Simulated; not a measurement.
# Preparing Li5SbO5 (C2/m) as a host crystal

Aim: the runs on the perfect crystal Li5SbO5 (C2/m) that a defect calculation needs first.

Program: an electronic-structure code. Level of theory: plane-wave PAW DFT, PBEsol; relaxation of the defect-free supercell in its symmetry; PAW set soft_1, in the first sound run; inputs show where later runs differ. Results are calculated unless marked as measured.

### 1. The starting structure

The cell holds 44 atoms: 20 Li, 4 Sb and 20 O. Its edges and angles: a = 7.061 Å, b = 9.525 Å, c = 10.475 Å, α = 41.0°, β = 91.5°, γ = 76.7°.

### 2. Defect free supercell relaxed in its symmetry

This cell, the one that will hold the defects, is built from the relaxed host. Its coarser k-points can move the atoms a little, so it is relaxed from the symmetric sites, as the reference for the test of stability.

pristine.symmetric/input.yaml reads:

```yaml
crystal:
  lattice:
    - [-1.8804449259, 4.0280636289, 5.4856215692]
    - [7.7894383554, 0.0, 5.4812956039]
    - [9.6698832812, 4.0280636289, -0.0043259653]
  atoms:
    - { symbol: Li, position: [0.1843969583, 0.4727063257, 0.3156030417] }
    - { symbol: Li, position: [0.1843969583, 0.4727063257, 0.8156030417] }
    - { symbol: Li, position: [0.6843969583, 0.9727063257, 0.3156030417] }
    - { symbol: Li, position: [0.6843969583, 0.9727063257, 0.8156030417] }
    - { symbol: Li, position: [0.25, 0.25, 0.25] }
    - { symbol: Li, position: [0.25, 0.25, 0.75] }
    - { symbol: Li, position: [0.75, 0.75, 0.25] }
    - { symbol: Li, position: [0.75, 0.75, 0.75] }
    - { symbol: Li, position: [0.0857346502, 0.7743072584, 0.4142653498] }
    - { symbol: Li, position: [0.0857346502, 0.7743072584, 0.9142653498] }
    - { symbol: Li, position: [0.5857346502, 0.2743072584, 0.4142653498] }
    - { symbol: Li, position: [0.5857346502, 0.2743072584, 0.9142653498] }
    - { symbol: Li, position: [0.4142653498, 0.7256927416, 0.0857346502] }
    - { symbol: Li, position: [0.4142653498, 0.7256927416, 0.5857346502] }
    - { symbol: Li, position: [0.9142653498, 0.2256927416, 0.0857346502] }
    - { symbol: Li, position: [0.9142653498, 0.2256927416, 0.5857346502] }
    - { symbol: Li, position: [0.3156030417, 0.0272936743, 0.1843969583] }
    - { symbol: Li, position: [0.3156030417, 0.0272936743, 0.6843969583] }
    - { symbol: Li, position: [0.8156030417, 0.5272936743, 0.1843969583] }
    - { symbol: Li, position: [0.8156030417, 0.5272936743, 0.6843969583] }
    - { symbol: Sb, position: [0.0, 0.0, 0.0] }
    - { symbol: Sb, position: [0.0, 0.0, 0.5] }
    - { symbol: Sb, position: [0.5, 0.5, 0.0] }
    - { symbol: Sb, position: [0.5, 0.5, 0.5] }
    - { symbol: O, position: [0.340382556, 0.4854338299, 0.159617444] }
    - { symbol: O, position: [0.340382556, 0.4854338299, 0.659617444] }
    - { symbol: O, position: [0.840382556, 0.9854338299, 0.159617444] }
    - { symbol: O, position: [0.840382556, 0.9854338299, 0.659617444] }
    - { symbol: O, position: [0.25, 0.75, 0.25] }
    - { symbol: O, position: [0.25, 0.75, 0.75] }
    - { symbol: O, position: [0.75, 0.25, 0.25] }
    - { symbol: O, position: [0.75, 0.25, 0.75] }
    - { symbol: O, position: [0.4196862468, 0.2617777538, 0.0803137532] }
    - { symbol: O, position: [0.4196862468, 0.2617777538, 0.5803137532] }
    - { symbol: O, position: [0.9196862468, 0.7617777538, 0.0803137532] }
    - { symbol: O, position: [0.9196862468, 0.7617777538, 0.5803137532] }
    - { symbol: O, position: [0.0803137532, 0.2382222462, 0.4196862468] }
    - { symbol: O, position: [0.0803137532, 0.2382222462, 0.9196862468] }
    - { symbol: O, position: [0.5803137532, 0.7382222462, 0.4196862468] }
    - { symbol: O, position: [0.5803137532, 0.7382222462, 0.9196862468] }
    - { symbol: O, position: [0.159617444, 0.0145661701, 0.340382556] }
    - { symbol: O, position: [0.159617444, 0.0145661701, 0.840382556] }
    - { symbol: O, position: [0.659617444, 0.5145661701, 0.340382556] }
    - { symbol: O, position: [0.659617444, 0.5145661701, 0.840382556] }
basis:
  ecutwfc: 420
  xc_grid: 2
hamiltonian:
  xc: pbesol
  pseudopotentials: { kind: paw, paw: { folder: soft_1 }, xc_functional: pbe }
kpoints:
  mp_grid: { grid: [1, 1, 1] }
scf:
  occupations: { method: fermi_dirac, width: 0.01 }
  max_iter: 100
  lower_state_search: "off"
output:
  forces: true
relax:
  f_tol: 0.015
  max_steps: 60
  escape_saddle: false
checkpoint:
  write: "../pristine.symmetric.run"
  compress: false
  write_wavefunctions: false
  write_every: 100000
```

Launch:

```bash
$ dft run input.yaml --threads 4 --pin off --max-ram 17899MiB --backend cpu --events-out ev --progress --plain --runs-dir out
```

Numbers of over 12 decimals in the logs are rounded to 6 here.

The program printed:

```text
[... repeated set-up lines and file paths are left out, and long positions are rounded to six places ...]
Engine: dft, aarch64-unknown-linux-gnu
Pseudopotentials: kind: paw
Pseudopotential: Li, paw, valence charge 3, recommended cutoff 420 eV (normal), soft_1/Li.paw
Pseudopotential: Sb, paw, valence charge 15, recommended cutoff 420 eV (normal), soft_1/Sb.paw
Pseudopotential: O, paw, valence charge 6, recommended cutoff 420 eV (normal), soft_1/O.paw
Functional definition: PBEsol
  exchange = pbesol_x
  correlation = pbesol_c
Crystal: 44 atoms, lattice volume = 427.274 Å³
Basis set: ecut = 420 eV, 8367 PW (Γ), exchange–correlation on 96×128×144 points (8 copies of the dense FFT grid, shifted against one another)
Bands: 164, of which v1, the nominal top of the filled ones, is band 120 counted from 1 (119 counted from 0)
Symmetry: 16 space group operations
Space group: C2/m (ITA 12), of the structure as read, at distance tolerance 7.5e-5 Å
k-points: 1
Non-local potential: Li, projectors of the file, l = 0: 3, l = 1: 2, l = 2: 1
Non-local potential: Sb, projectors of the file, l = 0: 2, l = 1: 2, l = 2: 2, l = 3: 1
Non-local potential: O, projectors of the file, l = 0: 2, l = 1: 2, l = 2: 1
PAW form: soft (Blöchl's): semilocal exchange-correlation on the pseudo side does not see the compensation charge
PAW frozen core: Sb, regenerated for the run's functional, and the local potential with it (the file was generated under x = pbe(κ = 0.804, μ = 0.219515), c = pbe(β = 0.066725))
PAW frozen core: O, regenerated for the run's functional, and the local potential with it (the file was generated under x = pbe(κ = 0.804, μ = 0.219515), c = pbe(β = 0.066725))
PAW one-centre angular grid: Li, 110 points (default); XC on 64 Gauss nodes
PAW one-centre angular grid: Sb, 590 points (default); XC on 64 Gauss nodes
PAW one-centre angular grid: O, 110 points (default); XC on 64 Gauss nodes
Initial density: superposition of atomic densities (chi_scale 0.1, normalization cell, long waves kept (reshape's long-wave potential 0.03 eV rms))
Initial wavefunctions: pseudopotential atomic-orbital guess
Functional: x = pbesol(κ = 0.804, μ = 0.123457), c = pbesol(β = 0.046)
SCF iter   1: F=—  HF=-40948.456812 eV  |F-HF|=—  |Δ(HF+E_count)|=         —  Δρ=7.02e-2  dr2=2.34e1  ethr=3.10e-3  ⟨swp⟩=6.0  Hψ=705  notcnv=0  defer=13
preconditioner: auto → Resta (q_TF=auto, 2.478 Å⁻¹)  ε∞=3.2  [insulator: Δε(μ)=3.172 eV  Ē_g=15.277 eV  σ=0.010 eV  W_gap=1.00  n_scr=106 (ndim 8)  ℏωp=22.7 eV  f_vac=0.000  D(μ)=0.00/eV (n_scr^D=0)  ε∞_Penn≈3.2]
SCF iter   2: F=—  HF=-40944.242254 eV  |F-HF|=—  |Δ(HF+E_count)|=    4.21e0  Δρ=3.71e-2  dr2=7.19e0  ethr=3.10e-3  ⟨swp⟩=2.0  Hψ=236  notcnv=0  defer=38
SCF iter   3: F=—  HF=-40942.612483 eV  |F-HF|=—  |Δ(HF+E_count)|=    1.63e0  Δρ=4.77e-3  dr2=2.10e-1  ethr=3.00e-3  ⟨swp⟩=3.0  Hψ=193  notcnv=0  defer=38
SCF iter   4: F=—  HF=-40942.621261 eV  |F-HF|=—  |Δ(HF+E_count)|=   8.78e-3  Δρ=1.49e-3  dr2=1.97e-2  ethr=8.74e-5  ⟨swp⟩=3.0  Hψ=271  notcnv=0  defer=38
SCF iter   5: F=—  HF=-40942.635848 eV  |F-HF|=—  |Δ(HF+E_count)|=   1.46e-2  Δρ=4.20e-4  dr2=1.03e-3  ethr=8.22e-6  ⟨swp⟩=3.0  Hψ=192  notcnv=0  defer=38
SCF iter   6: F=—  HF=-40942.637749 eV  |F-HF|=—  |Δ(HF+E_count)|=   1.90e-3  Δρ=1.36e-4  dr2=9.60e-5  ethr=4.30e-7  ⟨swp⟩=3.0  Hψ=216  notcnv=0  defer=38
SCF iter   7: F=—  HF=-40942.637875 eV  |F-HF|=—  |Δ(HF+E_count)|=   1.26e-4  Δρ=3.22e-5  dr2=5.49e-6  ethr=2.34e-9  ⟨swp⟩=3.0  Hψ=622  notcnv=0
SCF iter   8: F=-40942.637881 eV  HF=-40942.637881 eV  |F-HF|=8.97e-8  |Δ(HF+E_count)|=   5.75e-6  Δρ=7.06e-6  dr2=2.62e-7  ethr=2.29e-9  ⟨swp⟩=2.0  Hψ=514  notcnv=0
SCF 1 converged in 8 iterations: F = -40942.637881 eV  dr2 = 2.62e-7
  greatest PAW one-centre occupation: 1.000 electrons in one spin orbital (limit 2), on the Li atom at site 15 (counted from 0), in its partial waves of l = 0
relax step   1: F+E_penalty+E_count = -40942.63788090 eV  Δ(F+E_penalty+E_count) = +0.000e0 eV  max|allowed force component| = 6.976e-2 eV/Å  Δτ_max = 0.0000 Å  (8 SCF iters, dr2 threshold 5.63e-6 eV, accepted)
[... the SCF cycles and remarks between the steps are left out from here to the last step ...]
relax step   2: F+E_penalty+E_count = -40942.64181125 eV  Δ(F+E_penalty+E_count) = -3.930e-3 eV  max|allowed force component| = 5.258e-2 eV/Å  Δτ_max = 0.0054 Å  (6 SCF iters, dr2 threshold 3.04e-7 eV, accepted)
SCF iter   1: F=—  HF=-40942.646226 eV  |F-HF|=—  |Δ(HF+E_count)|=         —  Δρ=1.37e-3  dr2=7.73e-3  ethr=2.88e-5  ⟨swp⟩=5.0  Hψ=298  notcnv=0  defer=38
SCF iter   2: F=—  HF=-40942.646039 eV  |F-HF|=—  |Δ(HF+E_count)|=   1.88e-4  Δρ=7.26e-4  dr2=1.67e-3  ethr=3.22e-6  ⟨swp⟩=2.0  Hψ=221  notcnv=0  defer=38
SCF iter   3: F=—  HF=-40942.646225 eV  |F-HF|=—  |Δ(HF+E_count)|=   1.86e-4  Δρ=3.70e-4  dr2=5.72e-4  ethr=6.96e-7  ⟨swp⟩=2.0  Hψ=204  notcnv=0  defer=38
SCF iter   4: F=—  HF=-40942.646157 eV  |F-HF|=—  |Δ(HF+E_count)|=   6.83e-5  Δρ=6.64e-5  dr2=2.07e-5  ethr=2.38e-7  ⟨swp⟩=2.0  Hψ=201  notcnv=0  defer=38
SCF iter   5: F=—  HF=-40942.646372 eV  |F-HF|=—  |Δ(HF+E_count)|=   2.16e-4  Δρ=3.56e-5  dr2=3.98e-6  ethr=8.62e-9  ⟨swp⟩=2.0  Hψ=205  notcnv=0  defer=38
SCF iter   6: F=—  HF=-40942.646372 eV  |F-HF|=—  |Δ(HF+E_count)|=   2.70e-9  Δρ=1.01e-5  dr2=2.65e-7  ethr=1.66e-9  ⟨swp⟩=2.0  Hψ=204  notcnv=0  defer=38
SCF iter   7: F=—  HF=-40942.646373 eV  |F-HF|=—  |Δ(HF+E_count)|=   3.79e-7  Δρ=5.32e-6  dr2=1.06e-7  ethr=4.17e-11  ⟨swp⟩=4.0  Hψ=476  notcnv=0
SCF iter   8: F=-40942.646373 eV  HF=-40942.646373 eV  |F-HF|=4.70e-9  |Δ(HF+E_count)|=   3.87e-9  Δρ=1.65e-6  dr2=1.02e-8  ethr=4.17e-11  ⟨swp⟩=4.0  Hψ=429  notcnv=0
SCF 3 converged in 8 iterations: F = -40942.646373 eV  dr2 = 1.02e-8
relax step   3: F+E_penalty+E_count = -40942.64637268 eV  Δ(F+E_penalty+E_count) = -4.561e-3 eV  max|allowed force component| = 1.448e-2 eV/Å  Δτ_max = 0.0192 Å  (8 SCF iters, accepted)
SCF converged after 8 iterations
Free energy (F): -40942.646373 eV
Harris-Foulkes:  -40942.646373 eV  (|F-HF|=4.70e-9)
Internal energy: -40942.646373 eV  (E = F + TS)
E sigma→0 (E₀):  -40942.646373 eV
Fermi energy:    6.620799 eV
--- Per-component energies (eV) ---
  E_band       = -2528.824094
  E_kinetic    = 4396.027312
  E_local      = -18111.362053  (includes V_loc(G=0)·N_el)
  E_nonlocal   = 2254.332438
  E_hartree    = 7014.017357
  E_xc         = -2000.062376
  E_vxc        = -2431.705969  (∫ρ·V_xc dr)
  E_paw        = -21491.484822  (= ΣΔE_a)
  E_vpaw       = -2664.171852  (= ΣTr[D̂ρ^β])
  E_aug_tail   = 0.021153  (compensation charges beyond the density's cutoff)
  E_ewald      = -13006.168560
  E_core_change = 2.033179  (= ΣΔE_core)
  E_smearing   = -0.000000  (= −TS)
  E_closure    = 0.000000  (closes the sum)
  Σ components = -40942.646373   (vs F -40942.646373, Δ=0.00e0)
--- Forces (eV/Å), atoms counted from 1 ---
  atom   1  Li     0.00491138     0.00000000     0.00590969
  atom   2  Li     0.00491138     0.00000000     0.00590969
  atom   3  Li     0.00491138     0.00000000     0.00590969
  atom   4  Li     0.00491138     0.00000000     0.00590969
  atom   5  Li    -0.00000000     0.00000000     0.00000000
  atom   6  Li     0.00000000    -0.00000000    -0.00000000
  atom   7  Li     0.00000000     0.00000000     0.00000000
  atom   8  Li     0.00000000     0.00000000     0.00000000
  atom   9  Li    -0.00429993    -0.00000000     0.00262619
  atom  10  Li    -0.00429993    -0.00000000     0.00262619
  atom  11  Li    -0.00429993    -0.00000000     0.00262619
  atom  12  Li    -0.00429993    -0.00000000     0.00262619
  atom  13  Li     0.00429993     0.00000000    -0.00262619
  atom  14  Li     0.00429993     0.00000000    -0.00262619
  atom  15  Li     0.00429993     0.00000000    -0.00262619
  atom  16  Li     0.00429993     0.00000000    -0.00262619
  atom  17  Li    -0.00491138    -0.00000000    -0.00590969
  atom  18  Li    -0.00491138    -0.00000000    -0.00590969
  atom  19  Li    -0.00491138    -0.00000000    -0.00590969
  atom  20  Li    -0.00491138    -0.00000000    -0.00590969
  atom  21  Sb     0.00000000     0.00000000    -0.00000000
  atom  22  Sb    -0.00000000     0.00000000    -0.00000000
  atom  23  Sb    -0.00000000     0.00000000    -0.00000000
  atom  24  Sb    -0.00000000     0.00000000    -0.00000000
  atom  25  O      0.01447771     0.00000000     0.00964179
  atom  26  O      0.01447771     0.00000000     0.00964179
  atom  27  O      0.01447771     0.00000000     0.00964179
  atom  28  O      0.01447771     0.00000000     0.00964179
  atom  29  O      0.00000000     0.00000000     0.00000000
  atom  30  O     -0.00000000     0.00000000    -0.00000000
  atom  31  O     -0.00000000     0.00000000    -0.00000000
  atom  32  O      0.00000000     0.00000000    -0.00000000
  atom  33  O     -0.00604157    -0.00000000     0.01111762
  atom  34  O     -0.00604157    -0.00000000     0.01111762
  atom  35  O     -0.00604157    -0.00000000     0.01111762
  atom  36  O     -0.00604157    -0.00000000     0.01111762
  atom  37  O      0.00604157     0.00000000    -0.01111762
  atom  38  O      0.00604157     0.00000000    -0.01111762
  atom  39  O      0.00604157     0.00000000    -0.01111762
  atom  40  O      0.00604157     0.00000000    -0.01111762
  atom  41  O     -0.01447771    -0.00000000    -0.00964179
  atom  42  O     -0.01447771    -0.00000000    -0.00964179
  atom  43  O     -0.01447771    -0.00000000    -0.00964179
  atom  44  O     -0.01447771    -0.00000000    -0.00964179
  max |Σ_I F_I| component: 3.12e-17 eV/Å
--- Relaxed structure (3 steps of the walk, 3 accepted, 0 SCFs on fresh bases) ---
  F+E_penalty+E_count = -40942.64637268 eV   max|allowed force component| = 1.448e-2 eV/Å
  atoms:
    - { symbol: Li, position: [0.184794, 0.470441, 0.315206] }
    - { symbol: Li, position: [0.184794, 0.470441, 0.815206] }
    - { symbol: Li, position: [0.684794, 0.970441, 0.315206] }
    - { symbol: Li, position: [0.684794, 0.970441, 0.815206] }
    - { symbol: Li, position: [0.25, 0.25, 0.250000] }
    - { symbol: Li, position: [0.250000, 0.250000, 0.750000] }
    - { symbol: Li, position: [0.75, 0.750000, 0.250000] }
    - { symbol: Li, position: [0.750000, 0.750000, 0.75] }
    - { symbol: Li, position: [0.085911, 0.774958, 0.414089] }
    - { symbol: Li, position: [0.085911, 0.774958, 0.914089] }
    - { symbol: Li, position: [0.585911, 0.274958, 0.414089] }
    - { symbol: Li, position: [0.585911, 0.274958, 0.914089] }
    - { symbol: Li, position: [0.414089, 0.725042, 0.085911] }
    - { symbol: Li, position: [0.414089, 0.725042, 0.585911] }
    - { symbol: Li, position: [0.914089, 0.225042, 0.085911] }
    - { symbol: Li, position: [0.914089, 0.225042, 0.585911] }
    - { symbol: Li, position: [0.315206, 0.029559, 0.184794] }
    - { symbol: Li, position: [0.315206, 0.029559, 0.684794] }
    - { symbol: Li, position: [0.815206, 0.529559, 0.184794] }
    - { symbol: Li, position: [0.815206, 0.529559, 0.684794] }
    - { symbol: Sb, position: [0, 0, 0] }
    - { symbol: Sb, position: [2.200930410145574e-17, 4.103705222857634e-17, 0.500000] }
    - { symbol: Sb, position: [0.5, 0.500000, -5.551115123125783e-17] }
    - { symbol: Sb, position: [0.5, 0.5, 0.500000] }
    - { symbol: O, position: [0.340348, 0.485289, 0.159652] }
    - { symbol: O, position: [0.340348, 0.485289, 0.659652] }
    - { symbol: O, position: [0.840348, 0.985289, 0.159652] }
    - { symbol: O, position: [0.840348, 0.985289, 0.659652] }
    - { symbol: O, position: [0.250000, 0.750000, 0.250000] }
    - { symbol: O, position: [0.25, 0.750000, 0.75] }
    - { symbol: O, position: [0.750000, 0.25, 0.25] }
    - { symbol: O, position: [0.750000, 0.250000, 0.750000] }
    - { symbol: O, position: [0.420070, 0.261466, 0.079930] }
    - { symbol: O, position: [0.420070, 0.261466, 0.579930] }
    - { symbol: O, position: [0.920070, 0.761466, 0.079930] }
    - { symbol: O, position: [0.920070, 0.761466, 0.579930] }
    - { symbol: O, position: [0.079930, 0.238534, 0.420070] }
    - { symbol: O, position: [0.079930, 0.238534, 0.920070] }
    - { symbol: O, position: [0.579930, 0.738534, 0.420070] }
    - { symbol: O, position: [0.579930, 0.738534, 0.920070] }
    - { symbol: O, position: [0.159652, 0.014711, 0.340348] }
    - { symbol: O, position: [0.159652, 0.014711, 0.840348] }
    - { symbol: O, position: [0.659652, 0.514711, 0.340348] }
    - { symbol: O, position: [0.659652, 0.514711, 0.840348] }
```

It took 4.8 s on 4 threads of Arm Neoverse V2, shared host; peak memory 0.59 GiB; 16 s of CPU time.

Step by step:

```
step  energy less that of the first step (eV)  largest force component (eV/Å)
   1                                   0.0000                          0.0698
   2                                  -0.0039                          0.0526
   3                                  -0.0085                          0.0145
```

The run keeps the 16 symmetry operations that it works with, so distortions that break them were not tested.

The atoms that moved most (Å):

```
atom      dx     dy      dz  length
 Li4  -0.022  0.000  -0.010   0.024
Li19   0.022  0.000   0.010   0.024
 Li3  -0.022  0.000  -0.010   0.024
 Li1  -0.022  0.000  -0.010   0.024
 Li2  -0.022  0.000  -0.010   0.024
Li18   0.022  0.000   0.010   0.024
Li17   0.022  0.000   0.010   0.024
Li20   0.022  0.000   0.010   0.024
```

First to last step the energy falls by 0.008 eV; the largest move, 0.024 Å, is that of Li4 and 7 other atoms alike.

(Continued in part 2 of 2.)

[Logs are printed without paths, hosts, clocks, repeated set-up lines and the standing remarks that a program may print on its own settings, such as how far it seeks lower states.]

[Hosts, paths, dates, database ids (printed as entryN), source tags and the programs' standing remarks are cut or masked in the printed files.]

[Runs of the host that timed out are not shown.]

[For some hosts the program warned that the k-mesh of the response run may be too coarse for force constants and the static dielectric constant; such warnings are not always shown.]
